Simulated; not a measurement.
**ZnO (zincite): convergence and level of theory in optics**

How far do the settings move the optical read-outs of ZnO (zincite)?

Program: an electronic-structure code. Level of theory: DFT, PBE, plane-wave PAW, default files, scalar-relativistic, independent-particle optical response without local fields. Results are calculated unless marked as measured.

In doubt: masses and optical values from hybrid runs of this build are listed as unsure, which bears on optical spectra.

### 1. Starting point

The structure is hexagonal, space group P6_3mc (No. 186). Conventional cell: a = 3.249 Å, b = 3.249 Å, c = 5.206 Å, α = 90.00°, β = 90.00°, γ = 120.00°. Nearest to Zn lie 4 O at 1.97 to 1.98 Å. Nearest to O lie 4 Zn at 1.97 to 1.98 Å. Farther neighbours and most contacts between anions are not listed.

### 2. Spectrum

The spectrum is a sum over vertical transitions between filled and empty bands at the fixed density, so many empty bands are needed.

input.yaml

```yaml
crystal:
  lattice:
    - [3.249308, 0.0, 0.0]
    - [-1.624654, 2.8139832727, 0.0]
    - [0.0, 0.0, 5.205709]
  atoms:
    - { symbol: Zn, position: [0.6666666667, 0.3333333333, 0.0] }
    - { symbol: Zn, position: [0.3333333333, 0.6666666667, 0.5] }
    - { symbol: O, position: [0.3333333333, 0.6666666667, 0.87901] }
    - { symbol: O, position: [0.6666666667, 0.3333333333, 0.37901] }
kpoints:
  mp_grid: { grid: [8, 8, 5] }
scf:
  occupations: { method: fixed }
hamiltonian:
  xc: pbe
  pseudopotentials: { kind: paw }
output:
  optics:
    e_range: [0, 20]
    de: 0.05
    sigma: 0.1
    nscf_kmesh: { grid: [9, 9, 5] }
    bands: { spectra_wanted_up_to: 20 }
```

Started as:

```
dft run input.yaml --threads 4 --pin off --max-ram 8192MiB --backend cpu --events-out ev --progress --plain --runs-dir out
```

Numbers of over 12 decimals in the logs are rounded to 6 here.

The program printed:

```text
[...]
Crystal: 4 atoms, lattice volume = 47.598 Å³
Basis set: ecut = 420 eV, 941 PW (Γ)
Bands: 22, of which v1, the nominal top of the filled ones, is band 18 counted from 1 (17 counted from 0)
[...]
Space group: P63mc (ITA 186), of the structure as read, at distance tolerance 3.6e-5 Å
k-points: 30 of 320 (time reversal used)
[...]
preconditioner: auto → Resta (q_TF=auto, 2.604 Å⁻¹)  ε∞=7.5  [insulator: Δε(μ)=0.806 eV  Ē_g=12.692 eV  n_scr=22 (ndim 8)  ℏωp=32.3 eV  f_vac=0.035  ε∞_Penn≈7.5]
[...]
SCF 1 converged in 9 iterations: F = -7773.666217 eV  dr2 = 4.67e-12
[...]
SCF converged after 9 iterations
Free energy (F): -7773.666217 eV
[...]
Fermi energy:    7.222036 eV
[...]
(head of the table of spectra)
# eps_inf(xx yy zz) = 5.194410 5.194410 5.220789
# eps_inf_bands = all
# eps_inf_summed_bands(xx yy zz) = 5.067471 5.067471 5.094262
# eps_inf_completed(xx yy zz) = 5.194410 5.194410 5.220789
# k_sum = mesh_cells
# eps2_relative_error = 0.0004
# eps_inf_relative_error = 0.0037
# f_sum_n_eff(xx yy zz) = 14.771332 14.771332 14.776370 of n_electrons = 36.000000
# f_sum_n_eff_momentum_only(xx yy zz) = 12.518203 12.518203 12.475206
# n_bands = 44
# n_bands_set_by = photon_energy
# valid_up_to_ev = 31.884675
# evaluated_top_ev = 55.300000
# all_electron_strengths = true
# band_completion = completed
# lanczos_steps = 8
# wanted_up_to_ev = 20.000000
# change_inside_cells = 0.0010 (estimated)
```

The job ended after 44 s (4 threads of Arm Neoverse V1, shared host; peak memory 0.8 GiB).

Numbers from this step:

```
electronic dielectric constant ε∞, mean over x, y and z (by symmetry where fewer were run)                                                          : 5.203
absorption onset, first axis (α over 10⁴ cm⁻¹, or the direct gap if that lies higher)                                                               : 0.8345 eV
main peak of Im epsilon, first axis                                                                                                                 : 10.18 eV
photocurrent from vertical transitions in a film 500 nm thick on a perfect mirror (two passes), AM1.5G, no front reflection, all carriers collected : 52.59 mA/cm²
least direct gap on the mesh                                                                                                                        : 0.8044 eV
bands summed                                                                                                                                        : 44
spectra valid up to                                                                                                                                 : 31.88 eV
program's estimate of the k-sum error in Im epsilon                                                                                                 : 0.04 %
electrons in the f-sum                                                                                                                              : 14.77
```

The Im ε has structure finer than the step of the table below, so its rows give means over 1 eV, whole bins alone (the curve runs from 0 to 20 eV). Peaks (eV: height): E ∥ x or y 6.6: 2.92, 10.2: 5.14, 11.9: 4.25, 12.6: 4.53; E ∥ z 6.7: 3.38, 9.0: 3.09, 10.8: 5.17, 12.1: 5.22.

The Im ε by photon energy; means over each step:

```csv
photon energy (eV),E ∥ x or y,E ∥ z
1,1.00,0.896
2,1.57,1.72
3,1.41,1.58
4,1.37,1.50
5,1.52,1.58
6,2.13,2.07
7,2.67,2.96
8,2.21,2.37
9,2.56,2.86
10,4.35,2.61
11,4.26,3.76
12,3.53,4.35
13,3.60,4.34
14,3.25,3.37
15,1.75,1.51
16,1.20,1.23
17,0.991,1.09
18,0.982,1.01
19,0.691,0.687
```

### 3. Base functional on a coarse mesh, 6×6×4

To tell the functional's effect from that of the sum over k, the base functional is repeated as a sum at the points of a coarse mesh.

input.yaml, the sections that differ from step 2:

```yaml
kpoints:
  mp_grid: { grid: [5, 5, 3] }
scf:
  occupations: { method: fixed }
  n_extra_bands: 16
output:
  optics:
    e_range: [0, 12]
    de: 0.05
    sigma: 0.2
    nscf_kmesh: { grid: [6, 6, 4] }
    kdotp_interpolation: "off"
    bands: scf
# crystal, hamiltonian: as in step 2
```

The program printed:

```text
[...]
Crystal: 4 atoms, lattice volume = 47.598 Å³
Basis set: ecut = 420 eV, 941 PW (Γ)
Bands: 34, of which v1, the nominal top of the filled ones, is band 18 counted from 1 (17 counted from 0)
[...]
k-points: 10 of 75 (time reversal used)
[...]
SCF 1 converged in 9 iterations: F = -7773.659098 eV  dr2 = 5.39e-12
[...]
SCF converged after 9 iterations
Free energy (F): -7773.659098 eV
[...]
Fermi energy:    7.227449 eV
[...]
(head of the table of spectra)
# eps_inf(xx yy zz) = 7.996797 7.996797 7.298213
# eps_inf_bands = summed_by_request
# eps_inf_summed_bands(xx yy zz) = 7.996797 7.996797 7.298213
# k_sum = mesh_points (output.optics.kdotp_interpolation: off)
# eps_inf_relative_error = 0.5461
# f_sum_n_eff(xx yy zz) = 11.815322 11.815322 11.682052 of n_electrons = 36.000000
# f_sum_n_eff_momentum_only(xx yy zz) = 10.644400 10.644400 10.520409
# n_bands = 34
# valid_up_to_ev = 22.580009
# evaluated_top_ev = 44.950000
# all_electron_strengths = true
```

The job ended after 1.8 s (4 threads; peak memory 0.33 GiB).

Numbers from this step:

- electronic dielectric constant ε∞, mean over x, y and z (by symmetry where fewer were run): 7.764
- centre of weight of the strongest loss peak in the window: 1.15 eV
- least direct gap on the mesh: 0.8017 eV
- bands summed: 34
- spectra valid up to: 22.58 eV
- electrons in the f-sum: 11.82

The sum runs over mesh points 0.37 Å⁻¹ apart with no interpolation, so peaks are partly noise of the mesh, and static values can be far off.

The runs together, line E ∥ x or y. Table of Im ε, E ∥ x or y by photon energy; read off at these points:

```csv
photon energy (eV),base run,"base functional on a coarse mesh, 6×6×4"
0.00,0,0
0.50,0,1.27
0.80,0.375,12.4
1.00,1.36,4.64
1.50,1.66,0.00132
2.00,1.58,2.63
2.50,1.47,2.48
3.00,1.40,1.19
3.50,1.36,0.922
4.00,1.36,0.910
4.50,1.41,0.736
5.00,1.51,3.22
5.50,1.69,1.01
6.00,2.12,1.03
6.50,2.83,5.57
6.60,2.92,5.39
7.00,2.61,1.72
7.50,2.46,2.67
8.00,2.19,1.41
8.50,2.12,2.92
9.00,2.48,1.91
9.50,3.12,3.53
10.00,4.65,3.72
10.20,5.14,3.96
10.50,4.76,4.71
11.00,4.32,4.33
11.50,3.13,3.09
12.00,4.14,3.66
12.50,3.98,-
12.60,4.53,-
13.00,3.45,-
13.50,3.43,-
13.70,3.59,-
14.00,3.33,-
14.50,2.47,-
15.00,1.72,-
15.50,1.24,-
16.00,1.27,-
16.50,1.04,-
17.00,0.974,-
17.50,1.01,-
18.00,0.958,-
18.50,1.01,-
19.00,0.640,-
19.50,0.508,-
20.00,0.521,-
```

ε∞ goes from 5.20 to 7.76 and the least direct gap goes from 0.804 to 0.802 eV, in 4.1 % of the base run's time. The lines are 0.2 eV wide here and 0.1 eV there, which moves peaks by itself. This run lacks the estimate for the higher bands; the summed bands alone gave 5.08 in the other.

### 4. Hybrid HSE06

With a share of exact exchange the empty bands move up; the electron-hole attraction is still left out at this level.

This step: DFT, HSE06, plane-wave PAW, default files, scalar-relativistic, independent-particle optical response without local fields.

input.yaml, as its differences from that of step 3:

```diff
@@ -16,3 +16,3 @@
 hamiltonian:
-  xc: pbe
+  xc: hse06
   pseudopotentials: { kind: paw }
@@ -24,3 +24,2 @@
     nscf_kmesh: { grid: [6, 6, 4] }
-    kdotp_interpolation: "off"
     bands: scf
```

The program printed:

```text
[...]
Crystal: 4 atoms, lattice volume = 47.598 Å³
Basis set: ecut = 420 eV, 941 PW (Γ)
Bands: 34, of which v1, the nominal top of the filled ones, is band 18 counted from 1 (17 counted from 0)
[...]
k-points: 10 of 75 (time reversal used)
[...]
SCF 4 converged in 4 iterations: F = -7773.410842 eV  dr2 = 6.14e-13
[...]
Free energy (F): -7773.410842 eV
[...]
Fermi energy:    5.934375 eV
[...]
(head of the table of spectra)
# eps_inf(xx yy zz) = 3.364260 3.364260 3.361090
# eps_inf_bands = summed_by_request
# eps_inf_summed_bands(xx yy zz) = 3.364260 3.364260 3.361090
# k_sum = mesh_points (a hybrid's exchange is known at the k-points alone)
# f_sum_n_eff(xx yy zz) = 12.982536 12.982536 12.843856 of n_electrons = 36.000000
# f_sum_n_eff_momentum_only(xx yy zz) = 9.093216 9.093216 9.012828
# n_bands = 34
# valid_up_to_ev = 19.787505
# evaluated_top_ev = 48.700000
# all_electron_strengths = true
```

Run time: 7.9 min. Hardware: 4 threads; peak memory 0.83 GiB.

This step gave:

| Quantity | Value |
| --- | --- |
| electronic dielectric constant ε∞, mean over x, y and z (by symmetry where fewer were run) | 3.363 |
| least direct gap on the mesh | 2.527 eV |
| spectra valid up to | 19.79 eV |
| electrons in the f-sum | 12.98 |

The sum runs over mesh points 0.37 Å⁻¹ apart with no interpolation, so peaks are partly noise of the mesh and static values carry its error.

The Im ε, E ∥ x or y has structure finer than the step of the table below, so its rows give means over 0.5 eV, whole bins alone (the curve runs from 0 to 12 eV). Peaks (eV: height): yardstick 0.80: 12.4, 3.25: 3.66, 4.90: 3.61, 6.55: 5.74, 7.30: 3.38, 8.35: 3.24, 10.60: 5.23; hybrid HSE06 2.55: 1.95, 4.95: 2.79, 6.80: 3.03, 8.55: 4.32, 9.35: 2.87, 10.40: 3.32, 11.85: 3.06.

The runs together, line E ∥ x or y. Im ε, E ∥ x or y against photon energy; means over each step:

```csv
photon energy (eV),yardstick,hybrid HSE06
0.5,3.15,0
1.0,5.63,0
1.5,0.0400,0
2.0,1.91,0.0370
2.5,1.81,1.28
3.0,1.60,0.0839
3.5,1.50,0.723
4.0,0.818,1.29
4.5,0.905,0.418
5.0,3.07,1.95
5.5,1.24,0.569
6.0,0.985,0.349
6.5,4.16,1.19
7.0,2.14,2.51
7.5,2.55,0.757
8.0,1.68,0.911
8.5,2.65,3.40
9.0,2.10,2.16
9.5,3.90,2.27
10.0,4.18,1.19
10.5,4.56,2.62
11.0,4.45,1.78
11.5,3.55,2.43
```

Against “base functional on a coarse mesh, 6×6×4”: ε∞ goes from 7.76 to 3.36 and the least direct gap goes from 0.802 to 2.53 eV, at 263 times that run's time.

### 5. Functional LDA

Another local or semilocal functional on the same cell shows how much of the result is the choice of functional.

This step: DFT, LDA, plane-wave PAW, default files, scalar-relativistic, independent-particle optical response without local fields.

input.yaml, as its differences from that of step 4:

```diff
@@ -11,8 +11,7 @@
 kpoints:
-  mp_grid: { grid: [5, 5, 3] }
+  mp_grid: { grid: [8, 8, 5] }
 scf:
   occupations: { method: fixed }
-  n_extra_bands: 16
 hamiltonian:
-  xc: hse06
+  xc: lda
   pseudopotentials: { kind: paw }
@@ -20,6 +19,6 @@
   optics:
-    e_range: [0, 12]
+    e_range: [0, 20]
     de: 0.05
-    sigma: 0.2
-    nscf_kmesh: { grid: [6, 6, 4] }
-    bands: scf
+    sigma: 0.1
+    nscf_kmesh: { grid: [9, 9, 5] }
+    bands: { spectra_wanted_up_to: 20 }
```

The program printed:

```text
[...]
Crystal: 4 atoms, lattice volume = 47.598 Å³
Basis set: ecut = 420 eV, 941 PW (Γ)
Bands: 22, of which v1, the nominal top of the filled ones, is band 18 counted from 1 (17 counted from 0)
[...]
k-points: 30 of 320 (time reversal used)
[...]
SCF 1 converged in 10 iterations: F = -7603.885380 eV  dr2 = 3.04e-12
[...]
SCF converged after 10 iterations
Free energy (F): -7603.885380 eV
[...]
Fermi energy:    6.767618 eV
[...]
(head of the table of spectra)
# eps_inf(xx yy zz) = 5.426296 5.426296 5.437381
# eps_inf_bands = all
# eps_inf_summed_bands(xx yy zz) = 5.298808 5.298808 5.310359
# eps_inf_completed(xx yy zz) = 5.426296 5.426296 5.437381
# k_sum = mesh_cells
# eps2_relative_error = 0.0005
# eps_inf_relative_error = 0.0037
# f_sum_n_eff(xx yy zz) = 14.801690 14.801690 14.810855 of n_electrons = 36.000000
# f_sum_n_eff_momentum_only(xx yy zz) = 12.601103 12.601103 12.560010
# n_bands = 44
# n_bands_set_by = photon_energy
# valid_up_to_ev = 31.662678
# evaluated_top_ev = 54.750000
# all_electron_strengths = true
# band_completion = completed
# lanczos_steps = 8
# wanted_up_to_ev = 20.000000
# change_inside_cells = 0.0010 (estimated)
```

The job ended after 44 s (4 threads; peak memory 0.78 GiB).

Read-outs, printed or worked out from the files:

- electronic dielectric constant ε∞, mean over x, y and z (by symmetry where fewer were run): 5.430
- absorption onset, first axis (α over 10⁴ cm⁻¹, or the direct gap if that lies higher): 0.7683 eV
- main peak of Im epsilon, first axis: 10.02 eV
- photocurrent from vertical transitions in a film 500 nm thick on a perfect mirror (two passes), AM1.5G, no front reflection, all carriers collected: 56.13 mA/cm²
- least direct gap on the mesh: 0.7351 eV
- bands summed: 44
- spectra valid up to: 31.66 eV
- program's estimate of the k-sum error in Im epsilon: 0.05 %
- electrons in the f-sum: 14.80

The Im ε, E ∥ x or y has structure finer than the step of the table below, so its rows give means over 1 eV, whole bins alone (the curve runs from 0 to 20 eV). Peaks (eV: height): base run 6.6: 2.92, 10.2: 5.14, 11.9: 4.25, 12.6: 4.53; functional LDA 6.5: 3.04, 10.0: 5.37, 11.8: 4.30, 12.4: 4.71.

The runs together, line E ∥ x or y. The Im ε, E ∥ x or y by photon energy; means over each step:

```csv
photon energy (eV),base run,functional LDA
1,1.00,1.18
2,1.57,1.63
3,1.41,1.45
4,1.37,1.42
5,1.52,1.61
6,2.13,2.37
7,2.67,2.70
8,2.21,2.24
9,2.56,2.80
10,4.35,4.68
11,4.26,4.14
12,3.53,3.90
13,3.60,3.52
14,3.25,3.12
15,1.75,1.58
16,1.20,1.19
17,0.991,0.988
18,0.982,0.977
19,0.691,0.614
```

ε∞ goes from 5.20 to 5.43, the least direct gap goes from 0.804 to 0.735 eV, the onset goes from 0.834 to 0.768 eV and the main peak goes from 10.2 to 10.0 eV, at about the same cost.

### 6. Functional r2SCAN

Against step 2, at the same geometry, the functional and the cutoff change.

One rung up from the GGA: a meta-GGA.

This step: DFT, r2SCAN, plane-wave PAW, default files, scalar-relativistic, independent-particle optical response without local fields.

input.yaml, as its differences from that of step 5:

```diff
@@ -15,3 +15,3 @@
 hamiltonian:
-  xc: lda
+  xc: r2scan
   pseudopotentials: { kind: paw }
```

Total energies of two functionals don't compare. The cutoff isn't typed and follows the default for these files.

The program printed:

```text
[...]
Crystal: 4 atoms, lattice volume = 47.598 Å³
Basis set: ecut = 500 eV, 1213 PW (Γ), exchange–correlation on 96×96×160 points (64 copies of the dense FFT grid, shifted against one another)
Bands: 22, of which v1, the nominal top of the filled ones, is band 18 counted from 1 (17 counted from 0)
[...]
k-points: 30 of 320 (time reversal used)
[...]
SCF 1 converged in 11 iterations: F = -7789.850384 eV  dr2 = 3.93e-12
[...]
SCF converged after 11 iterations
Free energy (F): -7789.850384 eV
[...]
Fermi energy:    6.847003 eV
[...]
(head of the table of spectra)
# eps_inf(xx yy zz) = 4.371077 4.371077 4.402451
# eps_inf_bands = all
# eps_inf_summed_bands(xx yy zz) = 4.247855 4.247855 4.279640
# eps_inf_completed(xx yy zz) = 4.371077 4.371077 4.402451
# k_sum = mesh_cells
# eps2_relative_error = 0.0004
# eps_inf_relative_error = 0.0037
# f_sum_n_eff(xx yy zz) = 15.206179 15.206179 15.214717 of n_electrons = 36.000000
# f_sum_n_eff_momentum_only(xx yy zz) = 11.895108 11.895108 11.855662
# n_bands = 44
# n_bands_set_by = photon_energy
# valid_up_to_ev = 33.298935
# evaluated_top_ev = 57.650000
# all_electron_strengths = true
# band_completion = completed
# lanczos_steps = 9
# wanted_up_to_ev = 20.000000
# change_inside_cells = 0.0009 (estimated)
```

Elapsed: 53 s, on 4 threads; peak memory 0.94 GiB; 3.5 min of CPU time.

Numbers from this step:

```
electronic dielectric constant ε∞, mean over x, y and z (by symmetry where fewer were run)                                                          : 4.382
absorption onset, first axis (α over 10⁴ cm⁻¹, or the direct gap if that lies higher)                                                               : 1.255 eV
main peak of Im epsilon, first axis                                                                                                                 : 10.97 eV
photocurrent from vertical transitions in a film 500 nm thick on a perfect mirror (two passes), AM1.5G, no front reflection, all carriers collected : 36.87 mA/cm²
least direct gap on the mesh                                                                                                                        : 1.235 eV
spectra valid up to                                                                                                                                 : 33.30 eV
program's estimate of the k-sum error in Im epsilon                                                                                                 : 0.04 %
electrons in the f-sum                                                                                                                              : 15.21
```

[end of part 1 of 2]

[Logs are printed without paths, hosts, clocks, repeated set-up lines and the standing remarks that a program may print on its own settings, such as how far it seeks lower states.]

[Hosts, paths, dates, database ids (printed as entryN), source tags and the programs' standing remarks are cut or masked in the printed files.]
